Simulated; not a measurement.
# ZrO2 (P2_1/c): how G0W0 depends on its starting point, part 2 of 2

One-shot GW is not self-consistent; how far does the start matter for ZrO2 (P2_1/c)?

G0W0 on several functionals, plane waves, PAW. Known limits of the many-body steps: not at the basis limit; no spin-orbit coupling.

So far. Step 2 (G0W0 on PBE): The gap on the mesh goes from 3.71 eV to 5.14 eV, a correction of +1.43 eV. Between the two edge states, bare exchange in place of the xc potential would open the gap by 10.97 eV, and correlation takes back 9.55 eV.

In doubt: masses and optical values from hybrid runs of this build are listed as unsure (steps 3, 4), which bears on the screening that GW takes from such a start.

### Step 3. G0W0 on HSE06

The same correction from a different start measures what one shot leaves open.

This step: G0W0 on HSE06, plane waves, PAW; PAW set soft_1.

File input.yaml:

```yaml
crystal:
  lattice:
    - [5.1462, 0.0, 0.0]
    - [0.0, 5.2082, 0.0]
    - [-0.8543355407, 0.0, 5.2463940982]
  atoms:
    - { symbol: Zr, position: [0.2754, 0.0395, 0.2083] }
    - { symbol: Zr, position: [0.7246, 0.5395, 0.2917] }
    - { symbol: Zr, position: [0.7246, 0.9605, 0.7917] }
    - { symbol: Zr, position: [0.2754, 0.4605, 0.7083] }
    - { symbol: O, position: [0.07, 0.3317, 0.3447] }
    - { symbol: O, position: [0.93, 0.8317, 0.1553] }
    - { symbol: O, position: [0.93, 0.6683, 0.6553] }
    - { symbol: O, position: [0.07, 0.1683, 0.8447] }
    - { symbol: O, position: [0.4496, 0.7569, 0.4792] }
    - { symbol: O, position: [0.5504, 0.2569, 0.0208] }
    - { symbol: O, position: [0.5504, 0.2431, 0.5208] }
    - { symbol: O, position: [0.4496, 0.7431, 0.9792] }
kpoints:
  mp_grid: { grid: [4, 4, 4] }
hamiltonian:
  xc: hse06
  pseudopotentials: { kind: paw, paw: { folder: soft_1 } }
scf:
  occupations: { method: fixed }
gw:
  n_empty_bands: 358
  ecut_chi: 108
  qp_bands: [v4, c4]
  qp_kpoints: band_edges
  screening: { model: contour_deformation }
```

The run is started by

```console
> dft run input.yaml --threads 3 --pin off --max-ram 92160MiB --backend cuda --events-out ev --progress --plain --runs-dir out --devices 1 --max-vram 13GiB
```

Numbers of over 12 decimals in the logs are rounded to 6 here.

Log:

```text
GPUs: using 1 of 1 available (devices: 1).
[...]
davidson cushion auto → on  (no smearing: the cushion is to keep the highest requested band from converging to the state above it; pin scf.eigensolver.cushion to override)
[...]
GPU FFT provider: cuFFT
GPU libraries: cuBLAS 13.8.2, cuFFT 12.4.0, cuSOLVER 12.3.4
Crystal: 12 atoms, lattice volume = 140.616 Å³
Basis set: ecut = 420 eV, 2751 PW (Γ)
Bands: 60, of which v1, the nominal top of the filled ones, is band 48 counted from 1 (47 counted from 0)
Symmetry: 4 space group operations
[...]
k-points: 30 of 64
[...]
GPU buffer pool allocated for 46656 grid points (all kernels)
[...]
SCF iter   1: F=—  HF=-21296.468735 eV  |F-HF|=—  |Δ(HF+E_count)|=         —  Δρ=5.58e-2  dr2=4.43e0  ethr=1.00e-1  ⟨swp⟩=3.3  Hψ=5324  notcnv=0
[...]
SCF iter   6: F=-21296.223785 eV  HF=-21296.223751 eV  |F-HF|=3.45e-5  |Δ(HF+E_count)|=   2.76e-3  Δρ=5.17e-4  dr2=1.89e-4  ethr=1.86e-5  ⟨swp⟩=3.0  Hψ=4375  notcnv=0
SCF 1 stopped early in 6 iterations: F = -21296.223785 eV  dr2 = 1.89e-4
[...]
GPU FFT provider: cuFFT
GPU libraries: cuBLAS 13.8.2, cuFFT 12.4.0, cuSOLVER 12.3.4
[...]
GPU buffer pool allocated for 46656 grid points (all kernels)
[...]
Frozen-core exchange: fock
[...]
Internal energy: -21304.861176 eV  (E = F + TS)
E sigma→0 (E₀):  -21304.861176 eV
Fermi energy:    9.432892 eV
[...]
--- Band table (eV; the first three rows and the last of 30) ---
  k-point 0: bands = [... 44 lower, 8.8154, 8.9093, 9.2166, 9.4329, 15.0763, 15.4881, 15.7645, 16.1057, ... 2 higher]
  k-point 1: bands = [... 44 lower, 8.7498, 8.8390, 9.0411, 9.1914, 15.1537, 15.5083, 15.5218, 15.9745, ... 2 higher]
  k-point 2: bands = [... 44 lower, 8.6328, 8.6328, 8.9476, 8.9476, 15.3341, 15.3341, 15.6536, 15.6536, ... 2 higher]
  k-point 29: bands = [... 44 lower, 8.3751, 8.3751, 8.6884, 8.6884, 15.1769, 15.1769, 15.7403, 15.7403, ... 2 higher]
  guard bands above this table: 6 of the run's 60 bands. The solve was not asked for them (output.publish_guard_bands: true or output.eigenvalues: true publishes all)
[...]
0    45      8.8154   -25.7776     4.1964   -21.8031  0.7910     9.0369     9.0373  root
     0    46      8.9093   -26.3504     4.2041   -22.3889  0.7954     9.1515     9.1520  root
     0    47      9.2166   -26.4618     4.2419   -22.4816  0.7944     9.4779     9.4784  root
     0    48      9.4329   -25.8293     4.3166   -21.7475  0.7864     9.6671     9.6676  root
     0    49     15.0763    -9.7583    -4.7315   -15.1041  0.8357    15.6933    15.6906  root
     0    50     15.4881   -10.6085    -5.0364   -16.3700  0.8286    16.2174    16.2132  root
     0    51     15.7645   -10.7790    -4.7711   -16.2620  0.8264    16.4804    16.4764  root
     0    52     16.1057   -10.8718    -5.1054   -16.7129  0.8207    16.8461    16.8414  root
[...]
29    49     15.1769   -10.5328    -4.6180   -15.8300  0.8302    15.8594    15.8560  root
    29    50     15.1769   -10.5328    -4.6180   -15.8300  0.8302    15.8594    15.8560  root
    29    51     15.7403   -10.4983    -4.8538   -16.0516  0.8290    16.4436    16.4399  root
    29    52     15.7403   -10.4983    -4.8538   -16.0516  0.8290    16.4436    16.4399  root
[key lines of the parts left out:]
Free energy (F): -21304.861176 eV
```

Wall time 3.2 min (1 × NVIDIA H100 80GB HBM3 (shared by 6 runs) with 3 threads of AMD EPYC 7R13 (Zen 3), shared host); peak memory 3.2 GiB.

Numbers from this step:

```yaml
bands_summed: 406
rpa_eps_infinity_on_this_mesh_eigenvalues: 3.812, 4.089, 4.107
plane_waves_in_the_screening_matrix: 363
q_points_in_the_mesh: 64
g0w0_gap_on_the_mesh: 5.704 eV
k_of_the_valence_top: 0, 0, 0
k_of_the_conduction_bottom: -0.5, 0, 0
starting_gap_on_the_mesh: 5.261 eV
z_at_the_valence_top: 0.7864
z_at_the_conduction_bottom: 0.8337
least_direct_g0w0_gap_on_the_computed_points: 5.793 eV
```

Against the run with 4×4×4 mesh, 358 empty bands, screening to 108 eV, PAW set soft_1 files on PBE, the gap moves by +0.57 eV, while the start moved by +1.55 eV.

### Step 4. G0W0 on PBE0

This step: G0W0 on PBE0, plane waves, PAW; PAW set soft_1.

Changes to input.yaml since step 3:

```diff
@@ -21,3 +21,3 @@
 hamiltonian:
-  xc: hse06
+  xc: pbe0
   pseudopotentials: { kind: paw, paw: { folder: soft_1 } }
```

Log:

```text
GPUs: using 1 of 1 available (devices: 1).
[...]
GPU FFT provider: cuFFT
GPU libraries: cuBLAS 13.8.2, cuFFT 12.4.0, cuSOLVER 12.3.4
Crystal: 12 atoms, lattice volume = 140.616 Å³
Basis set: ecut = 420 eV, 2751 PW (Γ)
Bands: 60, of which v1, the nominal top of the filled ones, is band 48 counted from 1 (47 counted from 0)
Symmetry: 4 space group operations
[...]
k-points: 30 of 64
[...]
0    51     16.1453   -10.7538    -4.6439   -15.8451  0.8359    16.5940    16.5927  root
     0    52     16.4918   -10.8529    -4.9669   -16.2953  0.8306    16.9689    16.9673  root
[...]
29    49     15.5537   -10.4993    -4.4995   -15.4102  0.8393    15.9661    15.9650  root
    29    50     15.5537   -10.4993    -4.4995   -15.4102  0.8393    15.9661    15.9650  root
    29    51     16.1178   -10.4646    -4.7243   -15.6247  0.8382    16.5550    16.5537  root
    29    52     16.1178   -10.4646    -4.7243   -15.6247  0.8382    16.5550    16.5537  root
[key lines of the parts left out:]
Free energy (F): -21304.481484 eV
Fermi energy:    9.043598 eV
```

It took 2.5 min on 1 × NVIDIA H100 80GB HBM3 (shared by 6 runs) with 3 threads; peak memory 3.2 GiB.

Numbers from this step:

| Property | Result |
| --- | --- |
| bands summed | 406 |
| RPA ε∞ on this mesh (eigenvalues) | 3.622, 3.869, 3.889 |
| plane waves in the screening matrix | 363 |
| G0W0 gap on the mesh | 5.929 eV |
| k of the valence top | 0, 0, 0 |
| k of the conduction bottom | -0.5, 0, 0 |
| starting gap on the mesh | 6.025 eV |
| least direct G0W0 gap on the computed points | 6.019 eV |

Against the run with 4×4×4 mesh, 358 empty bands, screening to 108 eV, PAW set soft_1 files on HSE06, the gap moves by +0.22 eV, while the start moved by +0.76 eV.

### Step 5. Side by side

All on the 4×4×4 mesh with 358 empty bands and screening to 108 eV. Times are wall times on 1 × NVIDIA H100 80GB HBM3 (shared by 6 runs) with 3 threads of AMD EPYC 7R13 (Zen 3), shared host, good to a factor of about two.

| start | starting gap (eV) | shift (eV) | G0W0 gap (eV) | RPA ε∞ (harmonic mean) | Z (valence, conduction) | time |
| --- | --- | --- | --- | --- | --- | --- |
| PBE | 3.71 | +1.43 | 5.14 | 5.04 | 0.75, 0.80 | 78 s |
| HSE06 | 5.26 | +0.44 | 5.70 | 4.00 | 0.79, 0.83 | 3.2 min |
| PBE0 | 6.02 | −0.10 | 5.93 | 3.79 | 0.80, 0.84 | 2.5 min |

How the two edges are built up, in eV (the quasiparticle level is the starting level plus Σx plus Σc less Vxc):

| run | edge | start | Σx | Σc | Vxc | Z | QP |
| --- | --- | --- | --- | --- | --- | --- | --- |
| PBE | valence top | 10.46 | -25.78 | 4.72 | -20.62 | 0.75 | 10.03 |
| PBE | conduction bottom | 14.17 | -11.05 | -4.82 | -16.86 | 0.80 | 15.16 |
| HSE06 | valence top | 9.43 | -25.83 | 4.32 | -21.75 | 0.79 | 9.67 |
| HSE06 | conduction bottom | 14.69 | -10.50 | -4.56 | -15.74 | 0.83 | 15.37 |
| PBE0 | valence top | 9.04 | -25.83 | 4.18 | -22.15 | 0.80 | 9.55 |
| PBE0 | conduction bottom | 15.07 | -10.48 | -4.44 | -15.33 | 0.84 | 15.48 |

For a hybrid start, Vxc holds its share of exact exchange.

### Step 6. What came out

| Property | Result |
| --- | --- |
| G0W0@PBE | 5.14 eV (start 3.71 eV) |
| G0W0@HSE06 | 5.70 eV (start 5.26 eV) |
| G0W0@PBE0 | 5.93 eV (start 6.02 eV) |
| known limits | not at the basis limit; no spin-orbit coupling |

**Reading.** The starting gaps span 2.31 eV and the G0W0 gaps 0.79 eV. Between PBE and PBE0, 0.79 eV of the 2.31 eV survives, 34 %. PBE0 screens less than PBE (ε∞ 3.79 against 5.04). Of the 0.79 eV by which its G0W0 gap is higher, the correlation part gives +0.92 eV, and exchange with the one-particle terms, which follow the orbitals, −0.13 eV. On PBE0 the correction is negative: that start lies above its own G0W0 value. The smallest correction, −0.10 eV, is on PBE0, the start nearest to reproducing itself. Bands and cutoff are finite, so the gap is not at the basis limit. The miss can reach some tenths of an eV and take either sign; the mesh is an error of its own. The many-body steps are scalar-relativistic: spin-orbit coupling is not in them.

[Paths, hosts, dates, memory and timing lines, banners, echoed tables and standing remarks are left out of the program output.]

[Logs are printed without paths, hosts, clocks, repeated set-up lines and the standing remarks that a program may print on its own settings, such as how far it seeks lower states.]

[Runs of the session that timed out or met a known fault of the program may be left out.]

[Cells called generated may have been cut or substituted from an entry of the Crystallography Open Database or the Materials Project.]

[Hosts, paths, dates, database ids (printed as entryN), source tags and the programs' standing remarks are cut or masked in the printed files.]
